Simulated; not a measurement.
# BAs (F-43m): optical mode 2 T2, singlet against strain, fitted and tested on a withheld row

System: BAs (F-43m), 1 B and 1 As in the cell. From the study “BAs (F-43m): modes against biaxial strain in the (001) plane”.

Method: DFT LDA, scalar-relativistic, plane waves, PAW; PAW set soft_1. Settings shared by all rows: cutoff 420 eV. These are harmonic frequencies at zero temperature: anharmonic shifts, linewidths and thermal expansion are left out. The PAW files were made for PBE; the program adapts parts of them to the functional of the run, but their partial waves stay those of PBE, an approximation that was not tested in this session. Only the zone centre was solved, so an instability at another wavevector cannot show here.

Without the LO-TO term; optical modes are counted from below at rest and tracked from member to member by their patterns, and modes that stay within 0.3 cm⁻¹ of each other stand once; labels, where given, are those at rest; the edges not held and the atoms are relaxed in each cell.

Computed values, one withheld:

```
strain (%)  optical mode 2 T2, singlet (cm⁻¹)
        -4                             743.01
        -3                             731.74
        -2                             720.80
        -1                             710.17
         0                             699.93
         1                             689.96
         2                                  ?
         3                             671.11
         4                             662.15
```

Q: Fit the rows given and predict the optical mode 2 T2, singlet at strain = 2 %.

**Law.** A mode that keeps its pattern shifts smoothly with strain, linearly at first; a cubic holds the slope and its change. In symbols, ω = c0 + c1 x + c2 x² + c3 x³, x in %, with optical mode 2 T2, singlet in cm⁻¹.

**Fit.** Least squares on 8 rows gives c0 = 699.914, c1 = -10.1051, c2 = 0.16695 and c3 = -1.2815e-4.

```
strain (%)  computed      fit  computed − fit
        -4    743.01  743.014          -0.004
        -3    731.74  731.735           0.005
        -2    720.80  720.793           0.007
        -1    710.17  710.186          -0.016
         0    699.93  699.914           0.016
         1    689.96  689.976          -0.016
         3    671.11  671.098           0.012
         4    662.15  662.157          -0.007
```

At zero strain the mode shifts by -10.1 cm⁻¹, or -1.44 %, for each percent of strain.

**Prediction.** At strain = 2 % the law predicts 680.371 cm⁻¹. The computed value is 680.37 cm⁻¹, within one unit of its last digit of the prediction. The row lies between fitted rows, so this is an interpolation. The miss is of the size of the rounding of the printed values.

Wall times in the study that this comes from, which may hold more runs than are used here (LDA, BAs, 2 atoms, cutoff 420 eV), all on 4 threads of Intel Xeon at 2.50GHz (Skylake/Cascade Lake), shared host:

| run | k-mesh | runs | wall time |
| --- | --- | --- | --- |
| cell relaxation | 10×10×10 | 1 | 11 s |
| cell relaxation | 12×12×12 | 9 | 10 to 32 s each |
| DFPT phonons | 12×12×12 | 9 | 71 s to 4 min each |

[Logs are printed without paths, hosts, clocks, repeated set-up lines and the standing remarks that a program may print on its own settings, such as how far it seeks lower states.]

[Hosts, paths, dates, database ids (printed as entryN), source tags and the programs' standing remarks are cut or masked in the printed files.]
